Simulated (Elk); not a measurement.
**Electronic structure of magnetic CrPbO3**

How do the spin channels of CrPbO3 fill?

Method: PBE with U = 3.50 eV on Cr d; all-electron APW+lo, Dirac cores, scalar-relativistic bands, in Elk 11.2.3 (patched build).

**1. Set-up**

The structure is cubic, space group Pm-3m (No. 221). The conventional cell has a = 4.011 Å, b = 4.011 Å, c = 4.011 Å, α = 90.00°, β = 90.00°, γ = 90.00°. Cr has 6 O at 2.01 Å nearest. Nearest to Pb lie 12 O at 2.84 Å. O has 2 Cr at 2.01 Å nearest. Farther neighbours and most contacts between anions are not listed.

The cell comes from a database of computed structures and need not be the stable phase.

**2. The magnetic state**

Bands and densities of states are read from a converged potential, so the magnetic state comes first.

This is the lowest of the starts that converged (ferro +).

The last three numbers of an atom's line are a seed field in its sphere. It points against the wanted moment and shrinks by the factor reducebf each loop.

Input file elk.in:

```
tasks
  0

xctype
  20

rgkmax
  7.0

nempty
  12

swidth
  0.001837

reducebf
  0.6

epsengy
  1e-05

maxscl
  100

lmaxi
  3

lmaxo
  10

lmaxapw
  10

spinpol
  .true.

sppath
  './'

avec
  7.58006943110 0.00000000000 0.00000000000
  0.00000000000 7.58006943110 0.00000000000
  0.00000000000 0.00000000000 7.58006943110

atoms
  3
  'Cr.in'
  1
  0.0000000000 0.0000000000 0.0000000000   0.000000 0.000000 -0.300000
  'Pb.in'
  1
  0.5000000000 0.5000000000 0.5000000000   0.000000 0.000000 0.000000
  'O.in'
  3
  0.0000000000 0.0000000000 0.5000000000   0.000000 0.000000 0.000000
  0.0000000000 0.5000000000 0.0000000000   0.000000 0.000000 0.000000
  0.5000000000 0.0000000000 0.0000000000   0.000000 0.000000 0.000000

ngridk
  6 6 6

dft+u
  1 1
  1 2 0.128623 0.000000
```

On the command line:

```bash
$ OMP_NUM_THREADS=4 elk
```

Numbers of over 12 decimals in the logs are rounded to 6 here.

The program printed:

```text
Warning(gndstate): the lowest level lies among the core levels :   -2.490528621      -2.533076409
 is it the species file's wish, or a core state in the basis a second time?
Warning(gndstate): core states of species 2 leak from the muffin-tin :   0.1142361219E-02

--- INFO.OUT ---
┌─────────────────────────┐
│ Elk code version 11.2.3 │
└─────────────────────────┘

All units are atomic (Hartree, Bohr, etc.)

┌─────────────────────────────────────────────────┐
│ Ground-state run starting from atomic densities │
└─────────────────────────────────────────────────┘

Lattice vectors :
   7.580069431       0.000000000       0.000000000
   0.000000000       7.580069431       0.000000000
   0.000000000       0.000000000       7.580069431

Species : 1 (Cr)
 parameters loaded from : Cr.in
 name : chromium
 nuclear charge    :   -24.00000000
 electronic charge :    24.00000000
 atomic mass :    94783.09202
 muffin-tin radius :    2.137162695
 number of radial points in muffin-tin :    993
 inner part over the whole radius :   0.9889239654E-02
 number on inner part of muffin-tin    :    697
 approximate nuclear radius :   0.6987106690E-04
 number of mesh points to nuclear radius :    331
 atomic positions (lattice), magnetic fields (Cartesian) :
  1 :   0.00000000  0.00000000  0.00000000    0.00000000  0.00000000 -0.30000000

Species : 2 (Pb)
 parameters loaded from : Pb.in
 name : lead
 nuclear charge    :   -82.00000000
 electronic charge :    82.00000000
 atomic mass :    377702.4943
 muffin-tin radius :    2.800000000
 number of radial points in muffin-tin :   1393
 inner part over the whole radius :   0.9993555083E-02
 number on inner part of muffin-tin    :   1001
 approximate nuclear radius :   0.1047603524E-03
 number of mesh points to nuclear radius :    525
 atomic positions (lattice), magnetic fields (Cartesian) :
  1 :   0.50000000  0.50000000  0.50000000    0.00000000  0.00000000  0.00000000

Species : 3 (O)
 parameters loaded from : O.in
 name : oxygen
 nuclear charge    :   -8.000000000
 electronic charge :    8.000000000
 atomic mass :    29165.12205
 muffin-tin radius :    1.602872021
 number of radial points in muffin-tin :    593
 inner part over the whole radius :   0.9827933809E-02
 number on inner part of muffin-tin    :    406
 approximate nuclear radius :   0.5115538663E-04
 number of mesh points to nuclear radius :    174
 atomic positions (lattice), magnetic fields (Cartesian) :
  1 :   0.00000000  0.00000000  0.50000000    0.00000000  0.00000000  0.00000000
  2 :   0.00000000  0.50000000  0.00000000    0.00000000  0.00000000  0.00000000
  3 :   0.50000000  0.00000000  0.00000000    0.00000000  0.00000000  0.00000000

Total number of atoms per unit cell :    5
Total muffin-tin volume :    184.5903698
 ratio of muffin-tin to unit cell volume :   0.4238278479

Spin treatment :
 spin-polarised
 global magnetic field (Cartesian) :    0.000000000       0.000000000       0.000000000
 collinear magnetisation in z-direction

Number of Bravais lattice symmetries :   48
Number of crystal symmetries         :   48
Crystal has inversion symmetry
Real symmetric eigensolver will be used

k-point grid :      6     6     6
k-point offset :    0.000000000       0.000000000       0.000000000
k-point set is reduced with full crystal symmetry group
Total number of k-points :       20

Muffin-tin radius times maximum |G+k| :    7.000000000
 using average radius
Maximum |G+k| for APW functions       :    3.591298435
Maximum (1/2)|G+k|²                   :    6.448712225
Maximum |G| for potential and density :    12.00000000
Constant for pseudocharge density :    8
 order of it for each species :   15  15  15
 order of it for pair densities of each species (exact exchange by exxq0 0: 19) :   12  15   5
Radial integration step length :    1

G-vector grid sizes :     30    30    30
Number of G-vectors :    12797

Maximum angular momentum used for
 APW functions            :   10
 outer part of muffin-tin :   10
 inner part of muffin-tin :    3

Number of empty states         :     60
Total number of valence states :    168
Total number of core states    :     84

Third-order local-orbitals added for an l without core states : T
Total number of local-orbitals :     62

Exchange-correlation functional :     20     0     0
 Perdew-Burke-Ernzerhof, Phys. Rev. Lett. 77, 3865 (1996)
 gradient requirement :    1
 generalised gradient approximation (GGA)

DFT+U calculation
 fully localised limit (FLL)
 see Phys. Rev. B 52, R5467 (1995)
 species : 1 (Cr), l = 2, U =   0.12862300, J =   0.00000000

Smearing type :    3
 Fermi-Dirac
Smearing width :   0.1837000000E-02
Effective electronic temperature (K) :    580.0787206

Mixing type :    3
 Broyden mixing, J. Phys. A: Math. Gen. 17, L317 (1984)

Kohn-Sham potential initialised from atomic data

┌──────────────────────────────┐
│ Self-consistent loop started │
└──────────────────────────────┘

┌─────────────────┐
│ Loop number : 1 │
└─────────────────┘

Energies :
 Fermi                       :     0.186185
 sum of occupied eigenvalues :     -13680.284414527
 electron kinetic            :      25652.546196284
 core electron kinetic       :      25379.435947782
 Coulomb                     :     -47393.296622555
 Coulomb potential           :     -38733.305560132
 nuclear-nuclear             :     -1783.6553794874
 electron-nuclear            :     -52517.541909719
 Hartree                     :      6907.9006666517
 Madelung                    :     -28026.643842489
 xc potential                :     -599.45514831154
 xc effective B-field        :    -0.65829307245151E-01
 external B-field            :      0.000000
 exchange                    :     -457.68171910020
 correlation                 :     -6.915204
 DFT+U                       :     0.53194459613656E-01
 electron entropic           :    -0.98045487301887E-03
 total energy                :     -22205.295135585
 (external B-field energy excluded from total)

Density of states at Fermi energy :    86.97607764
 (states/Hartree/unit cell)

Estimated indirect band gap :   0.9100574050E-03
 from k-point 9 to k-point 13
Estimated direct band gap   :   0.4060025801E-02
 at k-point 7

Charges :
 core                        :    84.00000000
 valence                     :    46.00000000
 interstitial                :    6.491368277
 muffin-tins (core leakage)
  species : 1 (Cr)
   atom 1                    :    20.35155807     ( -0.2163460557E-06)
  species : 2 (Pb)
   atom 1                    :    79.79826023     (  0.1234179907E-02)
  species : 3 (O)
   atom 1                    :    7.786271142     ( -0.1679017738E-06)
   atom 2                    :    7.786271142     ( -0.1679017738E-06)
   atom 3                    :    7.786271142     ( -0.1679017738E-06)
 total in muffin-tins        :    123.5086317
 total calculated charge     :    129.9987745
 total charge                :    130.0000000
 error                       :   0.1225509153E-02

Moments :
 interstitial                :   0.2860971703
 muffin-tins
  species : 1 (Cr)
   atom 1                    :    1.520080742
  species : 2 (Pb)
   atom 1                    :   0.3258259033E-01
  species : 3 (O)
   atom 1                    :   0.1043881819E-01
   atom 2                    :   0.1043881819E-01
   atom 3                    :   0.1043881819E-01
 total in muffin-tins        :    1.583979787
 total moment                :    1.870076957

[... earlier loops left out ...]

┌──────────────────┐
│ Loop number : 25 │
└──────────────────┘

Energies :
 Fermi                       :     0.197546
 sum of occupied eigenvalues :     -13669.633878540
 electron kinetic            :      25657.987576151
 core electron kinetic       :      25378.103411027
 Coulomb                     :     -47398.750608089
 Coulomb potential           :     -38720.613649984
 nuclear-nuclear             :     -1783.6553794874
 electron-nuclear            :     -52540.901488019
 Hartree                     :      6925.8062594167
 Madelung                    :     -28038.443783097
 xc potential                :     -606.85929412287
 xc effective B-field        :    -0.148511
 external B-field            :      0.000000
 exchange                    :     -457.69375854146
 correlation                 :     -6.937670
 DFT+U                       :     0.140039
 electron entropic           :    -0.93678583250211E-03
 total energy                :     -22205.255358395
 (external B-field energy excluded from total)

Density of states at Fermi energy :    85.14383926
 (states/Hartree/unit cell)

Estimated indirect band gap :   0.9978543546E-03
 from k-point 7 to k-point 18
Estimated direct band gap   :   0.3026017921E-02
 at k-point 16

Charges :
 core                        :    84.00000000
 valence                     :    46.00000000
 interstitial                :    6.785057050
 muffin-tins (core leakage)
  species : 1 (Cr)
   atom 1                    :    21.93460375     ( -0.2163836061E-06)
  species : 2 (Pb)
   atom 1                    :    80.00630830     (  0.1142361219E-02)
  species : 3 (O)
   atom 1                    :    7.091343635     ( -0.1646803169E-06)
   atom 2                    :    7.091343635     ( -0.1646803169E-06)
   atom 3                    :    7.091343635     ( -0.1646803169E-06)
 total in muffin-tins        :    123.2149430
 total calculated charge     :    129.9988628
 total charge                :    130.0000000
 error                       :   0.1137168388E-02

Moments :
 interstitial                :   0.1029906874
 muffin-tins
  species : 1 (Cr)
   atom 1                    :    2.419901444
  species : 2 (Pb)
   atom 1                    :  -0.3709864454E-01
  species : 3 (O)
   atom 1                    :  -0.1614970637
   atom 2                    :  -0.1614970637
   atom 3                    :  -0.1614970637
 total in muffin-tins        :    1.898311608
 total moment                :    2.001302296

┌──────────────────────────────┐
│ Self-consistent loop stopped │
└──────────────────────────────┘

Warning : the lowest level lies among the core levels :   -2.490528621      -2.533076409

Warning : core states of species 2 leak from the muffin-tin :   0.1142361219E-02

Wrote STATE.OUT
```

The job ended after 27 min (4 threads of Intel Xeon at 2.50GHz (Skylake/Cascade Lake), shared host; peak memory 0.73 GiB).

Spin moment in the muffin-tin sphere by atom:

| atom | spin moment in the muffin-tin sphere (μB) |
| --- | --- |
| Cr1 | 2.42 |
| Pb2 | -0.04 |
| O3 | -0.16 |
| O4 | -0.16 |
| O5 | -0.16 |

Numbers from this step:

```yaml
density_of_states_at_the_fermi_level: 3.129 states/eV/cell
moment_between_the_spheres: 0.1030 μB
magnetization: 2.001 μB
final_state: ferromagnetic
```

**3. Levels along a path and on the mesh**

The potential is kept. Point names follow a standard table for this cell's lattice and can differ from other conventions. The density of states is interpolated from the levels on the mesh (so its value at the Fermi level can differ from the smeared one of the ground-state run), and the bands are solved anew along a path of special points.

Changes to elk.in since step 2:

```diff
@@ -1,3 +1,7 @@
 tasks
-  0
+  10
+  20
+  15
+  33
+  73
 
@@ -48,3 +52,3 @@
   1
-  0.0000000000 0.0000000000 0.0000000000   0.000000 0.000000 -0.300000
+  0.0000000000 0.0000000000 0.0000000000   0.000000 0.000000 -0.000300
   'Pb.in'
@@ -64 +68,22 @@
   1 2 0.128623 0.000000
+
+wplot
+  300 60 1
+  -0.35000 0.25000
+
+plot1d
+  7 84
+  0.00000000 0.00000000 0.00000000
+  0.00000000 0.50000000 0.00000000
+  0.50000000 0.50000000 0.00000000
+  0.00000000 0.00000000 0.00000000
+  0.50000000 0.50000000 0.50000000
+  0.00000000 0.50000000 0.00000000
+  0.50000000 0.50000000 0.50000000
+
+plot3d
+  0 0 0
+  1 0 0
+  0 1 0
+  0 0 1
+  21 21 21
```

On the command line:

```bash
$ OMP_NUM_THREADS=4 elk
```

The program printed:

```text
┌─────────────────────────────────┐
│ Elk code version 11.2.3 started │
└─────────────────────────────────┘

Info(readinput): the functional depends on the density's gradient
 muffin-tin radial points multiplied by    2.00000
 (not where nrmtscf is given)

┌───────────────────┐
│ Current task : 10 │
└───────────────────┘
Info(checkmt): changed muffin-tin radius of species 1 (Cr) from   2.4000 to   2.1372
Info(checkmt): changed muffin-tin radius of species 3 (O) from   1.8000 to   1.6029

Info(writedos):
 Total density of states written to TDOS.OUT

 Partial density of states written to PDOS_Sss_Aaaaa.OUT
 for all species and atoms

 Spin-quantisation axis :    0.000000000       0.000000000       1.000000000

 Eigenvalues of a random matrix symmetrised with the site
 symmetries in the Yₗₘ basis written to ELMIREP.OUT for all
 species and atoms. Degenerate eigenvalues correspond to
 irreducible representations of each site symmetry group

 Interstitial density of states written to IDOS.OUT

 Fermi energy is at zero in plots

 DOS units are states/Hartree/unit cell

┌───────────────────┐
│ Current task : 20 │
└───────────────────┘

Info(bandstr):
 Band structure plot written to BAND.OUT

 Fermi energy is at zero in plot

 Vertex location lines written to BANDLINES.OUT

┌───────────────────┐
│ Current task : 15 │
└───────────────────┘

Info(writelsj):
 muffin-tin L, S and J expectation values written to LSJ.OUT

┌───────────────────┐
│ Current task : 33 │
└───────────────────┘

Info(rhoplot): 3D density plot written to RHO3D.OUT

┌───────────────────┐
│ Current task : 73 │
└───────────────────┘

Info(vecplot):
 3D magnetisation density written to MAG3D.OUT

┌──────────────────┐
│ Elk code stopped │
└──────────────────┘
```

Wall time 6.6 min (4 threads); peak memory 1.4 GiB; 23 min of CPU time.

Electronic bands along the path, in eV, zero at the Fermi level; # counts the bands kept:

| point | up #10 | up #11 | up #12 | up #13 | down #7 | down #8 | down #9 | down #10 |
| --- | --- | --- | --- | --- | --- | --- | --- | --- |
| Γ | -1.10 | -0.86 | -0.86 | -0.86 | -1.37 | -1.11 | -1.11 | -1.11 |
| 0.55 of the way | -0.84 | -0.84 | -0.37 | -0.37 | -1.48 | -1.10 | -1.10 | -1.09 |
| X | -0.74 | -0.05 | -0.05 | 0.06 | -1.58 | -1.01 | -1.01 | -0.16 |
| 0.45 of the way | -0.50 | -0.30 | 0.02 | 0.52 | -1.92 | -1.45 | -0.98 | -0.56 |
| M | -0.03 | 0.15 | 0.15 | 0.71 | -2.18 | -2.18 | -1.32 | -0.33 |
| halfway | -0.72 | -0.37 | -0.31 | 0.07 | -1.82 | -1.56 | -0.99 | -0.74 |
| Γ | -1.10 | -0.86 | -0.86 | -0.86 | -1.37 | -1.11 | -1.11 | -1.11 |
| halfway | -0.61 | -0.46 | -0.46 | 0.20 | -1.17 | -1.09 | -1.09 | -0.90 |
| R | -0.45 | -0.07 | -0.07 | -0.07 | -3.77 | -0.37 | -0.37 | -0.37 |
| halfway | -0.73 | -0.69 | -0.15 | 0.30 | -1.74 | -1.07 | -0.97 | -0.72 |
| X | -0.74 | -0.05 | -0.05 | 0.06 | -1.58 | -1.01 | -1.01 | -0.16 |
| 0.47 of the way | -0.78 | -0.74 | -0.15 | 0.35 | -1.61 | -1.12 | -1.01 | -0.78 |
| R | -0.45 | -0.07 | -0.07 | -0.07 | -3.77 | -0.37 | -0.37 | -0.37 |

The density of states has structure finer than the step of the table below, so its rows give means over 0.5 eV, whole bins alone (the curve runs from -9.52 to 6.75 eV). Peaks (eV: height): up -3.70: 4.35, -3.10: 3.86, -0.44: 4.74, -0.11: 4.55; down -3.70: 4.08, -1.14: 5.68, -0.65: 3.26, 3.97: 4.78; Cr1 d up -3.70: 1.15, -3.10: 1.30, -0.11: 1.49, 0.33: 0.642; Cr1 d down -3.76: 0.428, 3.97: 3.38, 5.17: 0.896, 5.66: 0.812; Pb2 p up 4.35: 0.528, 6.20: 1.32.

The density of states by energy, zero at the Fermi level; means over each step; 7 of 8 lines; values in states/eV/cell:

| energy (eV) | up | down | Cr1 d up | Cr1 d down | Pb2 p up | Pb2 p down | O3 p up |
| --- | --- | --- | --- | --- | --- | --- | --- |
| -8.0 | 0 | 0 | 0 | 0 | 0 | 0 | 0 |
| -7.5 | 0.178 | 0.0679 | 0.00803 | 9.1e-4 | 2.6e-4 | 7.4e-5 | 0.00708 |
| -7.0 | 1.53 | 1.61 | 0.0476 | 0.0137 | 0.00375 | 0.00337 | 0.0550 |
| -6.5 | 0.275 | 0.299 | 0.00535 | 0.00181 | 0.00131 | 0.00156 | 0.00798 |
| -6.0 | 0.0208 | 0.0192 | 2.3e-4 | 7.7e-5 | 7.1e-5 | 9.2e-5 | 3.2e-4 |
| -5.5 | 0.00895 | 9.7e-4 | 3.3e-4 | 0 | 7.4e-5 | 0 | 0.00143 |
| -5.0 | 0.623 | 0.193 | 0.0928 | 0.00404 | 0.0175 | 8.2e-5 | 0.0879 |
| -4.5 | 1.87 | 1.13 | 0.377 | 0.0838 | 0.0395 | 0.0182 | 0.269 |
| -4.0 | 3.05 | 2.07 | 0.776 | 0.214 | 0.0799 | 0.0735 | 0.419 |
| -3.5 | 2.40 | 2.99 | 0.684 | 0.255 | 0.0364 | 0.0958 | 0.314 |
| -3.0 | 2.50 | 1.62 | 0.913 | 0.127 | 0.0144 | 0.0475 | 0.279 |
| -2.5 | 1.51 | 1.54 | 0.735 | 0.101 | 0.00815 | 0.0535 | 0.136 |
| -2.0 | 0.451 | 1.30 | 0.111 | 0.0798 | 0.0227 | 0.0262 | 0.0621 |
| -1.5 | 1.60 | 2.21 | 0.281 | 0.0847 | 0.0694 | 0.0331 | 0.264 |
| -1.0 | 2.32 | 3.25 | 0.383 | 0.0569 | 0.0505 | 0.0276 | 0.419 |
| -0.5 | 3.85 | 1.69 | 0.850 | 0.0119 | 0.0587 | 0.00855 | 0.704 |
| 0.0 | 2.86 | 0.00224 | 0.911 | 6.5e-6 | 0.0397 | 6.5e-6 | 0.458 |
| 0.5 | 0.954 | 0 | 0.308 | 0 | 0.00882 | 0 | 0.139 |
| 1.0 | 4.7e-4 | 0 | 1.7e-4 | 0 | 0 | 0 | 6.5e-5 |
| 1.5 | 0.131 | 0 | 0.115 | 0 | 6.6e-5 | 0 | 0.00121 |
| 2.0 | 0.592 | 0 | 0.480 | 0 | 8.5e-4 | 0 | 0.0155 |
| 2.5 | 0.734 | 1.7e-5 | 0.550 | 0 | 0.00152 | 5.8e-6 | 0.0315 |
| 3.0 | 0.590 | 0.581 | 0.384 | 0.430 | 0.0169 | 0.0232 | 0.0331 |
| 3.5 | 0.594 | 2.60 | 0.333 | 1.88 | 0.0374 | 0.150 | 0.0407 |
| 4.0 | 0.887 | 4.25 | 0.361 | 2.99 | 0.147 | 0.273 | 0.0627 |
| 4.5 | 1.51 | 1.67 | 0.414 | 0.973 | 0.395 | 0.218 | 0.105 |
| 5.0 | 0.853 | 1.62 | 0.163 | 0.645 | 0.267 | 0.351 | 0.0685 |
| 5.5 | 1.38 | 1.89 | 0.0224 | 0.571 | 0.640 | 0.536 | 0.0978 |
| 6.0 | 1.80 | 2.58 | 0.00571 | 0.436 | 0.921 | 1.04 | 0.121 |

**4. Results**

```yaml
state: ferromagnetic
largest_moment: 2.42 μB
```

In words: Right at the Fermi level (the table gives means over its steps) the density of states is 2.7 states/eV a cell for spin up and 0 for spin down: one channel has a gap there. Within the window shown, the centres of the Cr1 d states of the two spins lie 3.9 eV apart, a rough measure of the splitting of the spins, to which the U adds. The state is the lowest of the starts that converged; no opposed start was among them. These are Kohn–Sham levels without spin–orbit coupling.

[Logs and program files are shortened in this print: banners, set-up blocks, solver, clock and traceback lines can be left out without a mark of their own.]

[Logs are printed without paths, hosts, clocks, repeated set-up lines and the standing remarks that a program may print on its own settings, such as how far it seeks lower states.]

[Hosts, paths, dates, database ids (printed as entryN), source tags and the programs' standing remarks are cut or masked in the printed files.]

[Where a cell is said to come from a database of computed structures, the database is the Materials Project.]
